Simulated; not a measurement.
# Angle-resolved view of the (111) face of bcc Li (12-atom slab), part 3 of 3

Wanted: the bands by layer, the work function or ionisation potential, and valence spectra of the (111) face of bcc Li (12-atom slab).

DFT, LDA, plane-wave PAW, default files, scalar-relativistic.

So far, work function, upper face (eV): step 3 (relaxation) 3.02.

**4. Bands by layer (continued)**

The planar mean, electrostatic potential oscillates, so the rows of the table below give means over windows of 0.5 Å about each position, cut where the curve ends. Its maxima inside the range that stand out by 2 % of the span (Å: eV): 7.15: -0.362, 9.09: -0.195, 9.99: -0.353, 11.03: -0.273, 12.07: -0.263, 13.12: -0.273, 14.16: -0.353, 15.05: -0.195, 16.99: -0.362. Its minima: 6.86: -0.666, 8.05: -1.40, 9.54: -0.637, 10.58: -0.691, 11.62: -0.655, 12.52: -0.655, 13.56: -0.691, 14.61: -0.637, 16.10: -1.40, 17.29: -0.666.

From the Fermi level. Planar mean, electrostatic potential against z; means over each step:

| z (Å) | planar mean, electrostatic potential (eV) |
| --- | --- |
| 0.0 | 3.00 |
| 0.5 | 3.00 |
| 1.0 | 3.00 |
| 1.5 | 3.00 |
| 2.0 | 3.00 |
| 2.5 | 3.00 |
| 3.0 | 2.99 |
| 3.5 | 2.98 |
| 4.0 | 2.95 |
| 4.5 | 2.88 |
| 5.0 | 2.70 |
| 5.5 | 2.31 |
| 6.0 | 1.46 |
| 6.5 | -0.139 |
| 7.0 | -0.512 |
| 7.5 | -0.708 |
| 8.0 | -1.32 |
| 8.5 | -1.06 |
| 9.0 | -0.331 |
| 9.5 | -0.524 |
| 10.0 | -0.406 |
| 10.5 | -0.588 |
| 11.0 | -0.349 |
| 11.5 | -0.556 |
| 12.0 | -0.341 |
| 12.5 | -0.549 |
| 13.0 | -0.354 |
| 13.5 | -0.567 |
| 14.0 | -0.419 |
| 14.5 | -0.546 |
| 15.0 | -0.300 |
| 15.5 | -0.828 |
| 16.0 | -1.35 |
| 16.5 | -0.930 |
| 17.0 | -0.456 |
| 17.5 | -0.432 |
| 18.0 | 1.03 |
| 18.5 | 2.14 |
| 19.0 | 2.62 |
| 19.5 | 2.84 |
| 20.0 | 2.93 |
| 20.5 | 2.97 |
| 21.0 | 2.99 |
| 21.5 | 2.99 |
| 22.0 | 3.00 |
| 22.5 | 3.00 |
| 23.0 | 3.00 |
| 23.5 | 3.00 |

Window up to 2.6 eV. Shell moments, by row:

| element | shell | occupied states an atom | centre of occupied part (eV) | rms width of occupied part (eV) | centre up to the window's top (eV) | rms width up to the window's top (eV) |
| --- | --- | --- | --- | --- | --- | --- |
| Li | 2s | 0.9079 | -1.366 | 0.8829 | -0.4989 | 1.452 |
| Li | 2p* | 0.09362 | -0.6047 | 0.5716 | 1.168 | 0.9507 |

Broadened DOS, unweighted empty DOS against E, zero at the Fermi level; read off at these points:

E (eV), broadened DOS, unweighted empty DOS (states/eV/cell) and a bar:
```
    -0.93       0.00 
    -0.82       0.00 
    -0.72       0.00 
    -0.62       0.01 
    -0.53       0.05 
    -0.42       0.18 #
    -0.33       0.47 ##
    -0.23       1.04 #####
    -0.12       1.96 ########
    -0.03       3.15 ##############
     0.07       4.43 ###################
     0.17       5.53 ########################
     0.28       6.30 ###########################
     0.38       6.73 #############################
     0.47       6.91 ##############################
     0.57       6.92 ##############################
     0.68       6.82 ##############################
     0.78       6.64 #############################
     0.88       6.39 ############################
     0.97       6.11 ##########################
     1.07       5.84 #########################
     1.18       5.63 ########################
     1.27       5.48 ########################
     1.38       5.39 #######################
     1.48       5.34 #######################
     1.57       5.31 #######################
     1.68       5.28 #######################
     1.77       5.19 ######################
     1.88       5.04 ######################
     1.98       4.90 #####################
```

Recipe: projected DOS times atomic cross section and asymmetry factor (linear light, 0° from the polarisation), occupied states only, Fermi edge at 300 K, a Lorentzian width of 0.2 eV growing by 0.03 eV per eV of binding energy, and a resolution of 0.2 eV. Each atom is damped by exp[−depth/(λ cos θ)], θ = 0° from the normal, λ from the universal curve. Curves are cut 10 eV under the photon energy, above any shell that the free atom's threshold puts out of reach, or at the lower edge of the window: 5.2 eV at 21.2 eV, 5.2 eV at 100 eV, 5.2 eV at 900 eV, 5.2 eV at 1486.7 eV and 5.2 eV at 5414.7 eV. A star in tables and legends marks shells that hold the states left over by the projection (9.3 % of the filled ones), a stand-in for orbitals that the files don't project on. Matrix elements of the solid and inelastic losses aren't modelled, nor non-dipole terms, which matter above 3 keV.

How the area divides among the shells (%):

| shell | 21.2 eV | 100 eV | 900 eV | 1486.7 eV | 5414.7 eV |
| --- | --- | --- | --- | --- | --- |
| Li 2s | 98.6 | 99.7 | 100.0 | 100.0 | 100.0 |

Regions along c: top from 15.1 to 21.6 Å, middle from 10.8 to 13.3 Å.

States with weight above 0.08 nearest the zero at K of the zone, within the window kept, -3.3 to 2.9 eV (levels that the program groups as degenerate share a row):

| E (eV) | weight, total | weight, top | weight, middle |
| --- | --- | --- | --- |
| -1.34 | 2.00 | 0.31 | 0.60 |
| -1.33 | 1.00 | 0.14 | 0.34 |
| -0.94 | 2.00 | 0.62 | 0.10 |
| -0.92 | 1.00 | 0.29 | 0.02 |
| -0.13 | 2.00 | 0.59 | 0.60 |
| -0.10 | 1.00 | 0.25 | 0.42 |
| 0.73 | 2.00 | 0.50 | 0.29 |
| 1.07 | 1.00 | 0.38 | 0.03 |
| 1.43 | 1.00 | 0.34 | 0.12 |
| 2.38 | 2.00 | 0.90 | 0.08 |

States with weight above 0.08 nearest the zero at Γ of the zone, within the window kept, -3.3 to 2.9 eV (levels that the program groups as degenerate share a row):

| E (eV) | weight, total | weight, top | weight, middle |
| --- | --- | --- | --- |
| -2.15 | 1.00 | 0.31 | 0.30 |
| -1.21 | 1.00 | 0.29 | 0.10 |
| -0.24 | 1.00 | 0.33 | 0.16 |
| 0.83 | 1.00 | 0.36 | 0.13 |
| 1.82 | 1.00 | 0.32 | 0.09 |
| 2.25 | 2.00 | 0.34 | 0.53 |
| 2.36 | 2.00 | 0.32 | 0.63 |
| 2.68 | 2.00 | 0.65 | 0.13 |
| 2.83 | 1.00 | 0.32 | 0.11 |
| 2.85 | 2.00 | 0.64 | 0.09 |

States with weight above 0.08 nearest the zero at M of the zone, within the window kept, -3.3 to 2.9 eV (levels that the program groups as degenerate share a row):

| E (eV) | weight, total | weight, top | weight, middle |
| --- | --- | --- | --- |
| -1.42 | 1.00 | 0.31 | 0.05 |
| -1.41 | 1.00 | 0.30 | 0.03 |
| -0.63 | 1.00 | 0.32 | 0.27 |
| -0.62 | 1.00 | 0.26 | 0.39 |
| 0.19 | 1.00 | 0.25 | 0.14 |
| 0.33 | 1.00 | 0.16 | 0.30 |
| 0.44 | 1.00 | 0.33 | 0.08 |
| 0.79 | 1.00 | 0.33 | 0.03 |
| 1.20 | 1.00 | 0.33 | 0.14 |
| 1.78 | 1.00 | 0.39 | 0.10 |

The largest force component on a free atom is 0.024 eV/Å, so the atoms are at rest for these settings too. At the Fermi level the DOS is 6.42 states/eV a cell.

**5. Other settings**

This step: DFT, LDA, plane-wave PAW, default files, scalar-relativistic; changed: scf.initial_density.chi_scale = 0.0, crystal.symmetry = {"detect": false}, magnetization = {"spin_polarized": true}.

Some settings are changed to see whether the read-outs move.

input.yaml reads:

```yaml
crystal:
  lattice:
    - [4.9628996544, 0.0, 0.0]
    - [2.4814498272, 4.2979971772, 0.0]
    - [0.0, 0.0, 24.1435241482]
  atoms:
    - { symbol: Li, position: [0.0, 0.0, 0.7222873919] }
    - { symbol: Li, position: [0.3333333333, 0.3333333333, 0.6771849076] }
    - { symbol: Li, position: [0.6666666667, 0.6666666667, 0.6473374482] }
    - { symbol: Li, position: [0.0, 0.0, 0.603512506] }
    - { symbol: Li, position: [0.3333333333, 0.3333333333, 0.562939091] }
    - { symbol: Li, position: [0.6666666667, 0.6666666667, 0.520979697] }
    - { symbol: Li, position: [0.0, 0.0, 0.479020303] }
    - { symbol: Li, position: [0.3333333333, 0.3333333333, 0.437060909] }
    - { symbol: Li, position: [0.6666666667, 0.6666666667, 0.396487494] }
    - { symbol: Li, position: [0.0, 0.0, 0.3526625518] }
    - { symbol: Li, position: [0.3333333333, 0.3333333333, 0.3228150924] }
    - { symbol: Li, position: [0.6666666667, 0.6666666667, 0.2777126081] }
  symmetry: { detect: false }
kpoints:
  mp_grid: { grid: [12, 12, 1] }
scf:
  occupations: { method: fermi_dirac, width: 0.05 }
  n_extra_bands: 11
  initial_density: { chi_scale: 0.0 }
hamiltonian:
  xc: lda
  pseudopotentials: { kind: paw }
output:
  forces: true
  write_potential: true
  volumetric_format: []
  dos:
    projected: true
    de: 0.05
    e_range: [-30, 12]
    method: { smearing: { sigma: 0.15, scheme: gaussian } }
magnetization:
  spin_polarized: true
```

Run with:

```bash
$ dft run input.yaml --threads 2 --pin off --max-ram 4096MiB --backend cpu --events-out ev --progress --plain --runs-dir out
```

Numbers of over 12 decimals in the logs are rounded to 6 here.

What it wrote:

```text
[...]
Crystal: 12 atoms, lattice volume = 514.994 Å³
Basis set: ecut = 420 eV, 10083 PW (Γ)
Bands: 29, of which v1, the nominal top of the filled ones, is band 18 counted from 1 (17 counted from 0)
Symmetry: 1 space group operations
k-points: 74 of 144 (time reversal used)
[...]
SCF iter   1: F=—  HF=-2420.301610 eV  |F-HF|=—  |Δ(HF+E_count)|=         —  Δρ=5.16e-3 (↑5.16e-3 ↓5.16e-3)  dr2=1.60e1  dr2_m=0.00e0  M=0.000 μB ∫|m|=0.000 μB  β_m=0.30  ethr=3.10e-3  ⟨swp⟩=11.5  Hψ=14333  notcnv=0  defer=23
[...]
spin=Collinear: LDOS preconditioning applied to the charge; magnetization (m = ρ↑ − ρ↓) channel mixes plain (no charge-response kernel on spin).
SCF iter   2: F=—  HF=-2418.709453 eV  |F-HF|=—  |Δ(HF+E_count)|=    1.59e0  Δρ=3.23e-3 (↑3.23e-3 ↓3.23e-3)  dr2=6.18e0  dr2_m=0.00e0  M=0.000 μB ∫|m|=0.000 μB  β_m=0.55  ethr=3.10e-3  ⟨swp⟩=2.6  Hψ=3299  notcnv=0  defer=145
[...]
SCF iter  15: F=-2418.065888 eV  HF=-2418.065888 eV  |F-HF|=3.48e-9  |Δ(HF+E_count)|=   2.94e-7  Δρ=8.84e-7 (↑8.84e-7 ↓8.84e-7)  dr2=6.55e-8  dr2_m=0.00e0  M=0.000 μB ∫|m|=0.000 μB  ethr=2.78e-10  ⟨swp⟩=16.8  Hψ=13863  notcnv=0
SCF 1 converged in 15 iterations: F = -2418.065888 eV  dr2 = 6.55e-8
[...]
SCF converged after 15 iterations
Magnetization: 0.0000 μB (18.0000 up, 18.0000 down)
Absolute magnetization: 0.0000 μB (∫|ρ↑−ρ↓|)
[...]
Per-site moments (μB) at R_I (Å): [(0.0, 1.182903), (0.0, 1.137797), (0.0, 1.218756), (0.0, 1.182903), (0.0, 1.137797), (0.0, 1.239843), (0.0, 1.239843), (0.0, 1.137797), (0.0, 1.182903), (0.0, 1.218756), (0.0, 1.137797), (0.0, 1.182903)]
Free energy (F): -2418.065888 eV
[...]
Internal energy: -2418.015097 eV  (E = F + TS)
E sigma→0 (E₀):  -2418.040493 eV
Entropy (-TS):   -0.050792 eV (-4.233 meV/atom)
Fermi energy:    -1.030174 eV
[...]
--- Forces (eV/Å), atoms counted from 1 ---
  atom   1  Li    -0.00000002     0.00000001    -0.02399683
  atom   2  Li     0.00000006    -0.00000000     0.00614115
  atom   3  Li    -0.00000005     0.00000002    -0.01243146
  atom   4  Li    -0.00000001    -0.00000003     0.00033658
  atom   5  Li     0.00000003    -0.00000000    -0.16440730
  atom   6  Li    -0.00000003     0.00000005     0.03532256
  atom   7  Li     0.00000003    -0.00000004    -0.03532235
  atom   8  Li    -0.00000003    -0.00000001     0.16440750
  atom   9  Li    -0.00000001     0.00000003    -0.00033647
  atom  10  Li     0.00000007    -0.00000003     0.01243138
  atom  11  Li    -0.00000005     0.00000002    -0.00614132
  atom  12  Li    -0.00000000    -0.00000002     0.02399668
  max |Σ_I F_I| component: 1.09e-7 eV/Å
--- Band table (eV; the first three rows and the last of 148) ---
  k-point 0 ↑: bands = [... 14 lower, -3.1798, -2.2380, -1.2746, -0.1990, 0.7880, 1.2210, 1.2210, 1.3290, ... 7 higher]
  k-point 1 ↑: bands = [... 14 lower, -3.1373, -2.1940, -1.2316, -0.1647, 0.5523, 0.6737, 0.7866, 1.0122, ... 7 higher]
  k-point 2 ↑: bands = [... 14 lower, -3.0098, -2.0627, -1.1045, -0.2348, -0.0635, 0.1759, 0.1790, 0.6373, ... 7 higher]
  k-point 73 ↓: bands = [... 14 lower, -2.4500, -2.4408, -1.6611, -1.6489, -0.8413, -0.7052, -0.5940, -0.2399, ... 7 higher]
```

Run time: 2.1 min. Hardware: 2 threads of Arm Neoverse V2, shared host; peak memory 1.8 GiB; 3.9 min of CPU time.

Numbers from this step:

| Property | Result |
| --- | --- |
| symmetry operations | 1 |
| share of occupied states in no projected shell | 0.0931 of the occupied states in the window |
| work function, upper face | 2.998 eV |
| work function, lower face | 2.998 eV |

* holds the states left over by the projection beside any projected weight of its own. Table of DOS by E, zero at the Fermi level; read off at these points; values in states/eV/cell:

| E (eV) | total | Li 2s | Li 2p* |
| --- | --- | --- | --- |
| -5.17 | 0 | 0 | 0 |
| -4.97 | 0 | 0 | 0 |
| -4.78 | 0 | 0 | 0 |
| -4.58 | 0 | 0 | 0 |
| -4.38 | 0 | 0 | 0 |
| -4.08 | 0 | 0 | 0 |
| -3.88 | 0 | 0 | 0 |
| -3.67 | 8.3e-4 | 8.3e-4 | 0 |
| -3.48 | 0.102 | 0.102 | 2.4e-4 |
| -3.27 | 0.810 | 0.808 | 0.00223 |
| -3.08 | 1.29 | 1.29 | 0.00545 |
| -2.88 | 2.01 | 1.99 | 0.0140 |
| -2.67 | 2.34 | 2.31 | 0.0225 |
| -2.48 | 2.51 | 2.47 | 0.0326 |
| -2.17 | 3.08 | 3.01 | 0.0619 |
| -1.98 | 3.24 | 3.16 | 0.0791 |
| -1.77 | 3.99 | 3.86 | 0.132 |
| -1.57 | 3.26 | 3.13 | 0.132 |
| -1.38 | 4.02 | 3.80 | 0.225 |
| -1.18 | 4.25 | 3.97 | 0.275 |
| -0.97 | 4.68 | 4.28 | 0.395 |
| -0.78 | 4.99 | 4.46 | 0.533 |
| -0.57 | 4.77 | 4.13 | 0.640 |
| -0.38 | 5.37 | 4.35 | 1.02 |
| -0.07 | 6.06 | 4.52 | 1.54 |
| 0.03 | 6.57 | 4.57 | 2.00 |
| 0.12 | 7.18 | 4.52 | 2.66 |
| 0.33 | 6.87 | 3.51 | 3.35 |
| 0.53 | 7.28 | 3.28 | 4.00 |
| 0.72 | 6.85 | 2.34 | 4.51 |
| 0.93 | 6.38 | 2.07 | 4.32 |
| 1.12 | 5.37 | 1.78 | 3.59 |
| 1.32 | 5.47 | 1.95 | 3.52 |
| 1.52 | 5.12 | 1.51 | 3.61 |
| 1.82 | 5.62 | 1.48 | 4.14 |
| 2.02 | 4.25 | 1.18 | 3.08 |
| 2.23 | 4.30 | 1.34 | 2.96 |
| 2.42 | 7.06 | 2.56 | 4.49 |
| 2.62 | 5.38 | 1.38 | 4.00 |

This run's widths, added to any smearing of the DOS itself: Gaussian 0.2 eV, Lorentzian 0.2 eV plus 0.08 an eV of depth. The intensity by binding energy, zero at the Fermi level; values in % of the maximum within 13 eV:

| binding energy (eV) | 21.2 eV | 150 eV | 1486.7 eV | 5414.7 eV = 9251.7 eV |
| --- | --- | --- | --- | --- |
| -1.43 | 2.04 | 2.03 | 2.04 | 2.04 |
| -1.12 | 2.77 | 2.75 | 2.76 | 2.76 |
| -0.93 | 3.53 | 3.51 | 3.51 | 3.51 |
| -0.62 | 5.64 | 5.60 | 5.58 | 5.58 |
| -0.33 | 12.0 | 11.9 | 11.8 | 11.8 |
| -0.12 | 31.1 | 30.8 | 30.3 | 30.3 |
| -0.03 | 52.9 | 52.4 | 51.4 | 51.3 |
| 0.17 | 92.3 | 91.5 | 90.1 | 90.0 |
| 0.38 | 99.4 | 98.8 | 97.9 | 97.9 |
| 0.68 | 99.4 | 99.2 | 99.1 | 99.1 |
| 0.97 | 97.1 | 97.3 | 97.3 | 97.3 |
| 1.18 | 91.6 | 91.7 | 92.3 | 92.3 |
| 1.48 | 81.8 | 81.7 | 82.9 | 83.0 |
| 1.77 | 77.4 | 77.3 | 78.8 | 78.9 |
| 1.98 | 71.9 | 71.7 | 73.3 | 73.5 |
| 2.27 | 60.1 | 59.6 | 61.5 | 61.7 |
| 2.58 | 50.7 | 50.0 | 52.1 | 52.3 |
| 2.77 | 43.8 | 43.1 | 45.2 | 45.4 |
| 3.08 | 29.6 | 28.8 | 30.7 | 30.8 |
| 3.38 | 15.7 | 15.3 | 16.3 | 16.4 |
| 3.58 | 9.30 | 9.06 | 9.64 | 9.69 |
| 3.88 | 4.83 | 4.73 | 4.98 | 5.01 |
| 4.08 | 3.53 | 3.46 | 3.63 | 3.65 |
| 4.38 | 2.45 | 2.41 | 2.52 | 2.52 |
| 4.67 | 1.83 | 1.81 | 1.88 | 1.89 |
| 4.88 | 1.55 | 1.53 | 1.59 | 1.60 |
| 5.17 | 1.25 | 1.23 | 1.27 | 1.28 |

Spectra as before, but with a recipe of its own (widths, and in some runs the light), which changes peak heights and what is resolved: Gaussian 0.2 eV, Lorentzian 0.2 eV plus 0.08 times the binding energy, linear light, analyser at 0°, emission 45° from the normal, Fermi edge at 20 K; some photon energies differ too.

Side by side:

| quantity | this run | base run | difference |
| --- | --- | --- | --- |
| work function, upper face (eV) | 2.9984 | 2.9988 | -4.0e-4 |
| work function, lower face (eV) | 2.9984 | 2.9988 | -4.0e-4 |

The work function move by 0.00 eV at most against the base run, and the converged energy is the same to the last digits.

**6. Summary of results**

```json
{"work function": "3.00 eV", "states held at the top": "1.07 eV at K (38 % on each face); 2.38 eV at K (45 % on each face)"}
```

**Reading.** The Fermi level of the (111) face of bcc Li (12-atom slab) lies 3.00 eV below the vacuum. 2 levels of weight over 0.3 between −3.0 and 2.9 eV at the labelled points keep to the outer layers (over 36 % in the top region, under 6 % in the middle), as surface states do; of these the nearest to the zero is at 1.07 eV (K), an empty state that only inverse or two-photon photoemission would see. The slab's own atoms span 10.7 Å, so bulk bands appear as a few quantum-well levels, and states of the two faces can mix.

[Logs are printed without paths, hosts, clocks, repeated set-up lines and the standing remarks that a program may print on its own settings, such as how far it seeks lower states.]

[Hosts, paths, dates, database ids (printed as entryN), source tags and the programs' standing remarks are cut or masked in the printed files.]

[Maps of the electrostatic potential energy from the program leave out the sawtooth potential of an applied field or a dipole correction, so their vacuum need not be flat; work functions include it.]
